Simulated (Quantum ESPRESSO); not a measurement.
Records of electronic-structure calculations.

```
Optical response of AlN
1.0
     3.11300    0.00000    0.00000
    -1.55650    2.69594    0.00000
     0.00000    0.00000    4.98100
Al N
2 2
Direct
  0.66667 0.33333 0.50000
  0.33333 0.66667 0.00000
  0.66667 0.33333 0.88000
  0.33333 0.66667 0.38000
# method: DFT, PBE, plane waves with norm-conserving potentials (PseudoDojo), scalar-relativistic, independent-particle optical response without local fields and without the non-local commutator (and 2 further levels or steps)
# program: Quantum ESPRESSO 7.5
# settings of one run: response mesh 12×12×7, line width 0.4 eV, cutoff 90 Ry
# cost: 4 runs, 5.8 min in all on 4 MPI ranks of Arm Neoverse V2, shared host (the runs of this entry)
# notes: The database entry behind the starting cell differs from later determinations by our own check (inner coordinate u about 0.002 short). Excitons and phonon-assisted transitions are missing, and so are local fields; PBE gaps are as a rule too small, which pulls the onset down and ε∞ up. epsilon.x leaves out the commutator of the non-local potential, so its intensities are off, as a rule too high.
# electronic dielectric constant ε∞, mean over x, y and z (by symmetry where fewer were run) (independent particles): 5.54
# main peak of Im epsilon, first axis: 7.95 eV
```

[Machine, clock, banner and «Message from routine» lines are left out of the logs.]

[Logs are printed without paths, hosts, clocks, repeated set-up lines and the standing remarks that a program may print on its own settings, such as how far it seeks lower states.]

[Hosts, paths, dates, database ids (printed as entryN), source tags and the programs' standing remarks are cut or masked in the printed files.]
